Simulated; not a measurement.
# ZnS (F-43m): Ge_Zn, q = +1

Wanted: the geometry of Ge_Zn at charge +1 in ZnS (F-43m), and the states that it brings. We take a cell of 54 host atoms with 1 Zn taken out and 1 Ge put in.

Method: plane-wave PAW DFT, r2SCAN; relaxation and single points of a defect supercell at fixed charge in a uniform background.

**1. Set-up**

The cell holds 54 atoms: 26 Zn, 27 S and 1 Ge. Its edges and angles: a = 11.435 Å, b = 11.435 Å, c = 11.435 Å, α = 60.0°, β = 60.0°, γ = 60.0°. It derives from ZnS (space group F-43m). Nearest the centre at fractional (0.667, 0.333, 0.667): Ge47 at 0.00 Å, S22 at 2.33 Å, S40 at 2.33 Å, S24 at 2.33 Å, S28 at 2.33 Å, Zn11 at 3.81 Å, Zn51 at 3.81 Å, Zn43 at 3.81 Å. The cell carries charge +1.

As a file:

```xyz
54
Lattice="0.0000 8.0855 8.0855 8.0855 0.0000 8.0855 8.0855 8.0855 0.0000" Properties=species:S:1:pos:R:3 pbc="T T T"
Zn    0.0000    0.0000    0.0000
S     4.0427    4.0427    4.0427
Zn    2.6952    2.6952    0.0000
S     6.7379    6.7379    4.0427
Zn    5.3903    5.3903    0.0000
S     9.4331    9.4331    4.0427
Zn    2.6952    0.0000    2.6952
S     6.7379    4.0427    6.7379
Zn    5.3903    2.6952    2.6952
S     9.4331    6.7379    6.7379
Zn    8.0855    5.3903    2.6952
S    12.1282    9.4331    6.7379
Zn    5.3903    0.0000    5.3903
S     9.4331    4.0427    9.4331
Zn    8.0855    2.6952    5.3903
S    12.1282    6.7379    9.4331
Zn   10.7806    5.3903    5.3903
S    14.8234    9.4331    9.4331
Zn    0.0000    2.6952    2.6952
S     4.0427    6.7379    6.7379
Zn    2.6952    5.3903    2.6952
S     6.7379    9.4331    6.7379
Zn    5.3903    8.0855    2.6952
S     9.4331   12.1282    6.7379
Zn    2.6952    2.6952    5.3903
S     6.7379    6.7379    9.4331
Zn    5.3903    5.3903    5.3903
S     9.4331    9.4331    9.4331
Zn    8.0855    8.0855    5.3903
S    12.1282   12.1282    9.4331
Zn    5.3903    2.6952    8.0855
S     9.4331    6.7379   12.1282
Zn    8.0855    5.3903    8.0855
S    12.1282    9.4331   12.1282
Zn   10.7806    8.0855    8.0855
S    14.8234   12.1282   12.1282
Zn    0.0000    5.3903    5.3903
S     4.0427    9.4331    9.4331
Zn    2.6952    8.0855    5.3903
S     6.7379   12.1282    9.4331
Zn    5.3903   10.7806    5.3903
S     9.4331   14.8234    9.4331
Zn    2.6952    5.3903    8.0855
S     6.7379    9.4331   12.1282
Zn    5.3903    8.0855    8.0855
S     9.4331   12.1282   12.1282
Ge    8.0855   10.7806    8.0855
S    12.1282   14.8234   12.1282
Zn    5.3903    5.3903   10.7806
S     9.4331    9.4331   14.8234
Zn    8.0855    8.0855   10.7806
S    12.1282   12.1282   14.8234
Zn   10.7806   10.7806   10.7806
S    14.8234   14.8234   14.8234
```

Known beforehand: the electronic dielectric constant, 6.09, and the static one, 9.21, computed on the host (DFPT, PBEsol, on the r2SCAN cell), and a cell off the functional's own equilibrium shifts the ionic part.

The cell's shortest repeat is 11.4 Å.

The total moment is held at 1 μB.

**2. Relaxation, r2SCAN**

Each atom starts 0.05 Å or so off its site in a random direction: a symmetric start keeps its symmetry, and would miss off-centre moves and Jahn–Teller distortions. Forces are taken at one point at (¼, ¼, ¼). The cell holds 1 electron fewer than the neutral one, with a uniform background that keeps it neutral on the whole. The electron count is odd, so at least one spin is unpaired; this run locks the moment at 1 μB.

The input, qp1_M1.relax/input.yaml:

```yaml
crystal:
  lattice:
    - [0.0, 2.69516123, 2.69516123]
    - [2.69516123, 0.0, 2.69516123]
    - [2.69516123, 2.69516123, 0.0]
  atoms:
    - { symbol: Zn, position: [0.0, 0.0, 0.0] }
    - { symbol: S, position: [0.75, 0.75, 0.75] }
  supercell: [3, 3, 3]
  defects: [{ substitution: { at: 46, symbol: Ge } }]
total_charge: 1
basis:
  ecutwfc: 500
  xc_grid: 2
hamiltonian:
  xc: r2scan
  pseudopotentials: { kind: paw, paw: { folder: soft_1 } }
kpoints:
  mp_grid: { grid: [1, 1, 1], shift: [0.25, 0.25, 0.25] }
magnetization:
  spin_polarized: true
  initial_magnetization: 1
  spin_locking: { lock_magnetization: hard }
scf:
  occupations: { method: fixed }
  max_iter: 100
output:
  forces: true
  charged_corrections: { epsilon: 6.09, static_epsilon: 9.21 }
relax:
  f_tol: 0.02
  max_steps: 80
  random_displacement: { amplitude: 0.05, seed: 1448 }
checkpoint:
  write: "../qp1_M1.relax.run"
  compress: false
  write_wavefunctions: true
  write_every: 100000
```

Command:

```console
$ dft run input.yaml --threads 4 --pin off --max-ram 15073MiB --backend cpu --events-out ev --progress --plain --runs-dir out
```

Numbers of over 12 decimals in the logs are rounded to 6 here.

The program printed:

```text
[... repeated set-up lines and file paths are left out, and long positions are rounded to six places ...]
Warning: This run holds its total moment fixed (magnetization.spin_locking.lock_magnetization: hard) and mixes its density by anderson or broyden (scf.mixing.algorithm, typed or taken by auto). [...]
Engine: dft, aarch64-unknown-linux-gnu
Pseudopotentials: kind: paw
Pseudopotential: Zn, paw, valence charge 12, recommended cutoff 500 eV (meta_gga), soft_1/Zn.paw
Pseudopotential: S, paw, valence charge 6, recommended cutoff 500 eV (meta_gga), soft_1/S.paw
Pseudopotential: Ge, paw, valence charge 14, recommended cutoff 500 eV (meta_gga), soft_1/Ge.paw
Functional definition: r2SCAN
  parameter k0 = 0.174
  parameter k1 = 0.065
  parameter a1 = 4.9479
  exchange = r2scan_x(k0 = k0, k1 = k1, a1 = a1)
  correlation = r2scan_c
Crystal: 54 atoms, lattice volume = 1057.178 Å³
Basis set: ecut = 500 eV, 26813 PW (Γ), exchange–correlation on 180×180×180 points (8 copies of the dense FFT grid, shifted against one another)
Bands: 298, of which v1, the nominal top of the filled ones, is band 244 counted from 1 (243 counted from 0)
Symmetry: 1 space group operations
k-points: 1
Non-local potential: Zn, projectors of the file, l = 0: 2, l = 1: 2, l = 2: 3, l = 3: 1
Non-local potential: S, projectors of the file, l = 0: 2, l = 1: 2, l = 2: 1
Non-local potential: Ge, projectors of the file, l = 0: 2, l = 1: 2, l = 2: 3, l = 3: 1
PAW form: soft (Blöchl's): semilocal exchange-correlation on the pseudo side does not see the compensation charge
PAW frozen core: Zn, regenerated for the run's functional (the file was generated under x = pbe(κ = 0.804, μ = 0.219515), c = pbe(β = 0.066725))
PAW frozen core: S, regenerated for the run's functional (the file was generated under x = pbe(κ = 0.804, μ = 0.219515), c = pbe(β = 0.066725))
PAW frozen core: Ge, regenerated for the run's functional (the file was generated under x = pbe(κ = 0.804, μ = 0.219515), c = pbe(β = 0.066725))
PAW one-centre angular grid: Zn, 590 points (default); XC on 160 Gauss nodes
PAW one-centre angular grid: S, 302 points (default); XC on 160 Gauss nodes
PAW one-centre angular grid: Ge, 590 points (default); XC on 160 Gauss nodes
Initial density: superposition of atomic densities (chi_scale 0.1, normalization cell, long waves kept (reshape's long-wave potential 0.18 eV rms))
Starting moments: Σ|m| = 1 μB on 54 of 54 sites
Initial wavefunctions: pseudopotential atomic-orbital guess
Functional: x = r2scan, c = r2scan; τ floored in thin density (d = 2e-4 eV/Å³)
SCF iter   1: F=—  HF=-115285.835017 eV  |F-HF|=—  |Δ(HF+E_count)|=         —  Δρ=3.27e-2 (↑3.01e-2 ↓3.27e-2)  dr2=2.68e1  dr2_τ=1.03e-1  dr2_m=6.19e-2  M=1.000 μB ∫|m|=1.062 μB  β_m=1.20  ethr=3.10e-3  ⟨swp⟩=5.0  Hψ=2194  notcnv=0  defer=90
preconditioner: auto → Resta (q_TF=auto, 2.398 Å⁻¹)  ε∞=5.1  [insulator: Δε(μ)=0.751 eV  Ē_g=12.406 eV  n_scr=258 (ndim 8)  ℏωp=25.2 eV  f_vac=0.000  ε∞_Penn≈5.1]
spin=Collinear: Resta preconditioning applied to the charge; magnetization (m = ρ↑ − ρ↓) channel mixes plain (no charge-response kernel on spin).
SCF iter   2: F=—  HF=-115282.116285 eV  |F-HF|=—  |Δ(HF+E_count)|=    3.72e0  Δρ=1.73e-2 (↑1.73e-2 ↓1.70e-2)  dr2=9.73e0  dr2_τ=1.45e-2  dr2_m=1.96e-3  M=1.000 μB ∫|m|=1.191 μB  β_m=1.20  ethr=3.10e-3  ⟨swp⟩=2.0  Hψ=1055  notcnv=0  defer=101  κ⁻¹=1.0e0(r=1)
SCF iter   3: F=—  HF=-115281.282650 eV  |F-HF|=—  |Δ(HF+E_count)|=   8.34e-1  Δρ=5.87e-3 (↑5.85e-3 ↓5.87e-3)  dr2=1.58e0  dr2_τ=3.44e-3  dr2_m=2.87e-3  M=1.000 μB ∫|m|=1.247 μB  β_m=1.20  ethr=2.00e-3  ⟨swp⟩=3.5  Hψ=1008  notcnv=0  defer=104  κ⁻¹=2.2e-2(r=2)
SCF iter   4: F=—  HF=-115281.220533 eV  |F-HF|=—  |Δ(HF+E_count)|=   6.21e-2  Δρ=2.51e-3 (↑2.05e-3 ↓2.51e-3)  dr2=1.85e-1  dr2_τ=1.07e-3  dr2_m=4.60e-3  M=1.000 μB ∫|m|=1.215 μB  β_m=1.20  ethr=3.24e-4  ⟨swp⟩=3.0  Hψ=1087  notcnv=0  defer=105  κ⁻¹=7.4e-3(r=3)
SCF iter   5: F=—  HF=-115281.279461 eV  |F-HF|=—  |Δ(HF+E_count)|=   5.89e-2  Δρ=1.82e-3 (↑1.82e-3 ↓1.69e-3)  dr2=9.53e-2  dr2_τ=3.16e-4  dr2_m=1.67e-4  M=1.000 μB ∫|m|=1.210 μB  β_m=1.20  ethr=3.79e-5  ⟨swp⟩=3.0  Hψ=928  notcnv=0  defer=105  κ⁻¹=1.8e-3(r=4)
SCF iter   6: F=—  HF=-115281.281638 eV  |F-HF|=—  |Δ(HF+E_count)|=   2.18e-3  Δρ=5.63e-4 (↑4.67e-4 ↓5.63e-4)  dr2=9.06e-3  dr2_τ=5.49e-5  dr2_m=1.46e-4  M=1.000 μB ∫|m|=1.210 μB  β_m=1.20  ethr=1.96e-5  ⟨swp⟩=3.0  Hψ=954  notcnv=0  defer=105  κ⁻¹=3.8e-4(r=5)
SCF iter   7: F=—  HF=-115281.281335 eV  |F-HF|=—  |Δ(HF+E_count)|=   3.03e-4  Δρ=3.75e-4 (↑3.75e-4 ↓3.64e-4)  dr2=3.97e-3  dr2_τ=2.04e-5  dr2_m=6.47e-6  M=1.000 μB ∫|m|=1.210 μB  β_m=1.20  ethr=1.86e-6  ⟨swp⟩=2.0  Hψ=811  notcnv=0  defer=105  κ⁻¹=4.3e-5(r=6)
SCF iter   8: F=—  HF=-115281.283640 eV  |F-HF|=—  |Δ(HF+E_count)|=   2.31e-3  Δρ=1.47e-4 (↑1.47e-4 ↓1.39e-4)  dr2=5.11e-4  dr2_τ=2.32e-6  dr2_m=7.06e-6  M=1.000 μB ∫|m|=1.214 μB  β_m=1.20  ethr=8.15e-7  ⟨swp⟩=2.0  Hψ=987  notcnv=0  defer=105  κ⁻¹=8.0e-6(r=7)
SCF iter   9: F=—  HF=-115281.284259 eV  |F-HF|=—  |Δ(HF+E_count)|=   6.19e-4  Δρ=1.64e-4 (↑1.64e-4 ↓1.61e-4)  dr2=5.84e-4  dr2_τ=1.26e-6  dr2_m=7.43e-7  M=1.000 μB ∫|m|=1.213 μB  β_m=1.20  ethr=1.05e-7  ⟨swp⟩=2.0  Hψ=943  notcnv=0  defer=105  κ⁻¹=1.6e-6(r=8)
SCF iter  10: F=—  HF=-115281.284069 eV  |F-HF|=—  |Δ(HF+E_count)|=   1.90e-4  Δρ=7.16e-5 (↑6.80e-5 ↓7.16e-5)  dr2=1.37e-4  dr2_τ=3.01e-7  dr2_m=2.82e-7  M=1.000 μB ∫|m|=1.212 μB  β_m=1.20  ethr=1.05e-7  ⟨swp⟩=2.0  Hψ=506  notcnv=0  defer=105  κ⁻¹=1.6e-6(r=8)
SCF iter  11: F=—  HF=-115281.283920 eV  |F-HF|=—  |Δ(HF+E_count)|=   1.49e-4  Δρ=2.44e-5 (↑2.27e-5 ↓2.44e-5)  dr2=7.70e-6  dr2_τ=3.88e-8  dr2_m=6.18e-8  M=1.000 μB ∫|m|=1.212 μB  β_m=1.20  ethr=2.81e-8  ⟨swp⟩=2.0  Hψ=877  notcnv=0  defer=105  κ⁻¹=1.6e-6(r=8)
SCF iter  12: F=-115281.283955 eV  HF=-115281.283949 eV  |F-HF|=6.33e-6  |Δ(HF+E_count)|=   2.82e-5  Δρ=1.24e-5 (↑1.24e-5 ↓1.15e-5)  dr2=2.48e-6  dr2_τ=1.54e-8  dr2_m=4.30e-8  M=1.000 μB ∫|m|=1.212 μB  ethr=1.58e-9  ⟨swp⟩=4.0  Hψ=1997  notcnv=0
SCF 1 converged in 12 iterations: F = -115281.283955 eV  dr2 = 2.48e-6
  greatest PAW one-centre occupation: 0.998 electrons in one spin orbital (limit 2), on the Ge atom at site 46 (counted from 0), in its partial waves of l = 2
relax step   1: F+E_penalty+E_count = -115281.28395491 eV  Δ(F+E_penalty+E_count) = +0.000e0 eV  max|allowed force component| = 9.385e-1 eV/Å  Δτ_max = 0.0000 Å  (12 SCF iters, dr2 threshold 1.00e-5 eV, accepted)
[... the SCF cycles and remarks between the steps are left out from here to the last step ...]
[...]
SCF iter   5: F=—  HF=-115282.132737 eV  |F-HF|=—  |Δ(HF+E_count)|=   6.56e-4  Δρ=2.89e-5 (↑2.89e-5 ↓2.59e-5)  dr2=4.19e-5  dr2_τ=8.00e-8  dr2_m=2.76e-7  M=1.000 μB ∫|m|=1.222 μB  β_m=1.20  ethr=1.60e-8  ⟨swp⟩=3.0  Hψ=1183  notcnv=0  defer=100  κ⁻¹=1.7e-3(r=4)
SCF iter   6: F=—  HF=-115282.132738 eV  |F-HF|=—  |Δ(HF+E_count)|=   1.34e-6  Δρ=1.53e-5 (↑1.35e-5 ↓1.53e-5)  dr2=1.11e-5  dr2_τ=3.64e-8  dr2_m=3.15e-7  M=1.000 μB ∫|m|=1.222 μB  β_m=1.20  ethr=8.61e-9  ⟨swp⟩=3.0  Hψ=1015  notcnv=0  defer=102  κ⁻¹=5.7e-4(r=5)
SCF iter   7: F=—  HF=-115282.132742 eV  |F-HF|=—  |Δ(HF+E_count)|=   3.27e-6  Δρ=6.41e-6 (↑6.41e-6 ↓5.44e-6)  dr2=1.64e-6  dr2_τ=9.78e-9  dr2_m=9.35e-8  M=1.000 μB ∫|m|=1.222 μB  β_m=1.20  ethr=2.28e-9  ⟨swp⟩=3.0  Hψ=1195  notcnv=0  defer=100  κ⁻¹=5.1e-5(r=6)
SCF iter   8: F=—  HF=-115282.132742 eV  |F-HF|=—  |Δ(HF+E_count)|=   5.92e-7  Δρ=4.31e-6 (↑4.31e-6 ↓3.75e-6)  dr2=7.85e-7  dr2_τ=2.84e-9  dr2_m=9.65e-9  M=1.000 μB ∫|m|=1.222 μB  β_m=1.20  ethr=3.38e-10  ⟨swp⟩=3.0  Hψ=1195  notcnv=0  defer=100  κ⁻¹=2.4e-5(r=7)
SCF iter   9: F=—  HF=-115282.132742 eV  |F-HF|=—  |Δ(HF+E_count)|=   2.72e-7  Δρ=1.63e-6 (↑1.63e-6 ↓1.51e-6)  dr2=9.03e-8  dr2_τ=3.54e-10  dr2_m=1.67e-9  M=1.000 μB ∫|m|=1.222 μB  β_m=1.20  ethr=2.05e-11  ⟨swp⟩=3.0  Hψ=2478  notcnv=0  κ⁻¹=2.4e-6(r=8)
SCF iter  10: F=-115282.132743 eV  HF=-115282.132743 eV  |F-HF|=9.12e-9  |Δ(HF+E_count)|=   3.96e-8  Δρ=1.05e-6 (↑1.05e-6 ↓1.03e-6)  dr2=4.24e-8  dr2_τ=1.27e-10  dr2_m=2.22e-10  M=1.000 μB ∫|m|=1.222 μB  ethr=1.85e-11  ⟨swp⟩=4.0  Hψ=1782  notcnv=0
SCF 5 converged in 10 iterations: F = -115282.132743 eV  dr2 = 4.24e-8
relax step   5: F+E_penalty+E_count = -115282.13274252 eV  Δ(F+E_penalty+E_count) = -3.890e-3 eV  max|allowed force component| = 1.119e-2 eV/Å  Δτ_max = 0.0276 Å  (10 SCF iters, accepted)
NSCF: frozen V_eff on 1 k-points
the band table was solved once a step of the walk had ended and its energy, with any forces and stress, was formed, with the checks that follow a solve (2645 applications of the Hamiltonian). They found nothing against the state; [...]
iter 1 solved again at ethr=8.71e-12 eV; its pass at ethr=3.10e-3 eV (dr2=4.24e-8 eV) is discarded
SCF iter   1: F=—  HF=-115282.132743 eV  |F-HF|=—  |Δ(HF+E_count)|=         —  Δρ=1.05e-6 (↑1.05e-6 ↓1.03e-6)  dr2=4.24e-8  dr2_τ=1.27e-10  dr2_m=2.22e-10  M=1.000 μB ∫|m|=1.222 μB  β_m=1.20  ethr=8.71e-12  ⟨swp⟩=1.0  Hψ=1656  notcnv=0
SCF iter   2: F=-115282.132743 eV  HF=-115282.132743 eV  |F-HF|=7.90e-9  |Δ(HF+E_count)|=   4.35e-9  Δρ=8.03e-7 (↑8.03e-7 ↓7.96e-7)  dr2=2.72e-8  dr2_τ=6.89e-11  dr2_m=1.60e-11  M=1.000 μB ∫|m|=1.222 μB  ethr=8.70e-12  ⟨swp⟩=3.0  Hψ=1458  notcnv=0
SCF 6 converged in 2 iterations: F = -115282.132743 eV  dr2 = 2.72e-8
NSCF: frozen V_eff on 1 k-points
the band table was solved once a step of the walk had ended and its energy, with any forces and stress, was formed, with the checks that follow a solve (1825 applications of the Hamiltonian). They found nothing against the state; [...]
SCF converged after 2 iterations
Stability not checked: this state was not tested for a lower state beside it, because the mixer in use, unlike msr1, does not test its closes by its own steps (another_mixer; see scf.mixing.algorithm and scf.lower_state_search)
Magnetization: 1.0000 μB (244.0000 up, 243.0000 down)
Absolute magnetization: 1.1707 μB (∫|ρ↑−ρ↓|, with the PAW one-centre terms)
Spin contamination: 0.0036 ħ² per cell (⟨S²⟩ above its minimum at these occupations)
Per-site moments (μB) at R_I (Å): [(4.604560589071869e-5, 0.960008), (0.0044266, 0.955901), (3.169229055738481e-5, 0.956596), [... 51 left out ...]
Free energy (F): -115282.132743 eV
Harris-Foulkes:  -115282.132743 eV  (|F-HF|=7.90e-9)
Internal energy: -115282.132743 eV  (E = F + TS)
E sigma→0 (E₀):  -115282.132743 eV
Fermi energy:    6.750250 (↑ 6.750250, ↓ 5.604627) eV
--- Per-component energies (eV) ---
  E_band       = -198.082513
  E_kinetic    = 6744.053661
  E_local      = -61426.506489  (includes V_loc(G=0)·N_el)
  E_nonlocal   = 22627.493080
  E_hartree    = 23692.579718
  E_xc         = -4145.714200
  E_vxc        = -3799.982768  (∫ρ·V_xc dr)
  E_paw        = -68506.714451  (= ΣΔE_a)
  E_vpaw       = -11912.753435  (= ΣTr[D̂ρ^β])
  E_aug_tail   = 0.001804  (compensation charges beyond the density's cutoff)
  E_vtau       = 184.453222  (kinetic-family band-sum trace: ∫τ·v_τ [+ j·A + Jᵃ·Aᵃ] dr)
  E_ewald      = -34258.528365
  E_core_change = -8.797500  (= ΣΔE_core)
  E_smearing   = -0.000000  (= −TS)
  E_closure    = -0.000000  (closes the sum)
  E_deformation_potential = 11.995754  (in the stress; not in F)
  Σ components = -115282.132743   (vs F -115282.132743, Δ=0.00e0)
--- Forces (eV/Å), atoms counted from 1 ---
  atom   1  Zn    -0.00079653     0.00359414     0.00011499
  atom   2  S      0.00189696     0.00759639    -0.00444932
  [... 8 atoms left out ...]
  atom  11  Zn     0.00027764    -0.00342630    -0.00255818
  [... 10 atoms left out ...]
  atom  22  S      0.00534596     0.00083971     0.00304693
  [... 1 atom left out ...]
  atom  24  S     -0.00404626     0.00052124     0.00147206
  atom  25  Zn     0.00122205    -0.00341827    -0.00090112
  [... 2 atoms left out ...]
  atom  28  S      0.00230536    -0.00677703     0.00031375
  [... 6 atoms left out ...]
  atom  35  Zn     0.00034471    -0.00066580     0.00242569
  [... 4 atoms left out ...]
  atom  40  S      0.00078483     0.00433711    -0.00438835
  [... 2 atoms left out ...]
  atom  43  Zn    -0.00047194    -0.00279191     0.00068210
  [... 3 atoms left out ...]
  atom  47  Ge    -0.00908123     0.01119073    -0.00019939
  [... 5 atoms left out ...]
  atom  53  Zn    -0.00060789    -0.00474130    -0.00130826
  [... 1 atom left out ...]
  max |Σ_I F_I| component: 4.26e-4 eV/Å
--- Charged-cell corrections in eV (Makov–Payne, q = +1.000 e, ε = 9.210) ---
  F (periodic)     = -115282.132743  (uncorrected; the corrections below are reported, never added to it)
  E_corr1          = +0.221642  (monopole, q²α_M/2εL)
  F Makov-Payne    = -115281.911100  (F + E_corr1; no measured alignment; for a localised charge, not one spread in a band: unchecked)
  no potential alignment in this run, which stands beside a crystal: run the host's input off dft write-host-input, and read the two finished runs by dft place-levels (neither reads a slab, a wire or a sheet, whose cell leaves a vacuum)
--- Band table (eV) ---
  k-point 0 ↑: bands = ["-19.4370", "-19.4319", "-19.4317", "-19.4081", [... 290 left out ...] "12.8640", "12.8642", "12.8680", "12.9740"]
  k-point 0 ↓: bands = ["-19.3516", "-19.3513", "-19.3498", "-19.3203", [... 290 left out ...] "12.8754", "12.8757", "12.8783", "12.9858"]
--- Relaxed structure (5 steps of the walk, 5 accepted, 0 SCFs on fresh bases) ---
  F+E_penalty+E_count = -115282.13274252 eV   max|allowed force component| = 1.119e-2 eV/Å
  atoms:
    - { symbol: Zn, position: [0.000526, -0.001296, 0.000486] }
    - { symbol: S, position: [0.251463, 0.249259, 0.251319] }
    [... 8 atoms left out ...]
    - { symbol: Zn, position: [0.002971, 0.334236, 0.667991] }
    [... 10 atoms left out ...]
    - { symbol: S, position: [0.583915, 0.250041, 0.583836] }
    [... 1 atom left out ...]
    - { symbol: S, position: [0.579562, 0.245999, 0.926193] }
    - { symbol: Zn, position: [0.326030, 0.334848, 0.003266] }
    [... 2 atoms left out ...]
    - { symbol: S, position: [0.579974, 0.591828, 0.579858] }
    [... 6 atoms left out ...]
    - { symbol: Zn, position: [0.326191, 0.669165, 0.668718] }
    [... 4 atoms left out ...]
    - { symbol: S, position: [0.926024, 0.246120, 0.579566] }
    [... 2 atoms left out ...]
    - { symbol: Zn, position: [0.668028, 0.334268, 0.002877] }
    [... 3 atoms left out ...]
    - { symbol: Ge, position: [0.668490, 0.334734, 0.668678] }
    [... 5 atoms left out ...]
    - { symbol: Zn, position: [0.668264, 0.668748, 0.668226] }
    [... 1 atom left out ...]
```

Wall time 5.9 min (4 threads of Arm Neoverse V2, shared host); peak memory 5 GiB.

The steps of the relaxation:

| step | energy less that of the first step (eV) | largest force component (eV/Å) |
| --- | --- | --- |
| 1 | 0.0000 | 0.9385 |
| 2 | -0.6425 | 0.4654 |
| 3 | -0.8410 | 0.0761 |
| 4 | -0.8449 | 0.0559 |
| 5 | -0.8488 | 0.0112 |

The atoms that moved most (Å, from the sites as typed, ahead of the random displacement, the mean shift of all atoms taken out):

| atom | dx | dy | dz | length |
| --- | --- | --- | --- | --- |
| S24 | 0.044 | 0.042 | -0.063 | 0.088 |
| S40 | -0.062 | 0.041 | 0.044 | 0.086 |
| S28 | 0.040 | -0.060 | 0.041 | 0.083 |
| Zn25 | 0.038 | -0.037 | -0.047 | 0.071 |
| Zn9 | -0.047 | -0.036 | 0.039 | 0.071 |
| Zn51 | -0.039 | -0.046 | 0.037 | 0.071 |
| Zn37 | -0.035 | 0.038 | -0.048 | 0.070 |
| Zn35 | 0.037 | -0.046 | -0.038 | 0.070 |

The largest force component ends at 0.0112 eV/Å, within the tolerance of 0.02 eV/Å. The energy fell by 0.85 eV, counted from the randomly displaced start.

Neighbours of Ge47 at the end:

| atom | distance (Å) |
| --- | --- |
| S22 | 2.372 |
| S28 | 2.401 |
| S24 | 2.405 |
| S40 | 2.405 |
| Zn53 | 3.815 |
| Zn43 | 3.816 |
| Zn11 | 3.818 |
| Zn35 | 3.870 |
| Zn25 | 3.872 |
| Zn51 | 3.872 |
| Zn37 | 3.872 |
| Zn5 | 3.873 |
| Zn9 | 3.875 |
| Zn29 | 3.884 |
| Zn45 | 3.886 |
| Zn41 | 3.886 |

(Continued in part 2 of 2.)

[Logs are printed without paths, hosts, clocks, repeated set-up lines and the standing remarks that a program may print on its own settings, such as how far it seeks lower states.]

[Hosts, paths, dates, database ids (printed as entryN), source tags and the programs' standing remarks are cut or masked in the printed files.]

[A defect's name tells the site on which it was built; relaxed atoms can leave that site.]

[For some hosts the program warned that the k-mesh of the response run may be too coarse for force constants and the static dielectric constant; such warnings are not shown here.]
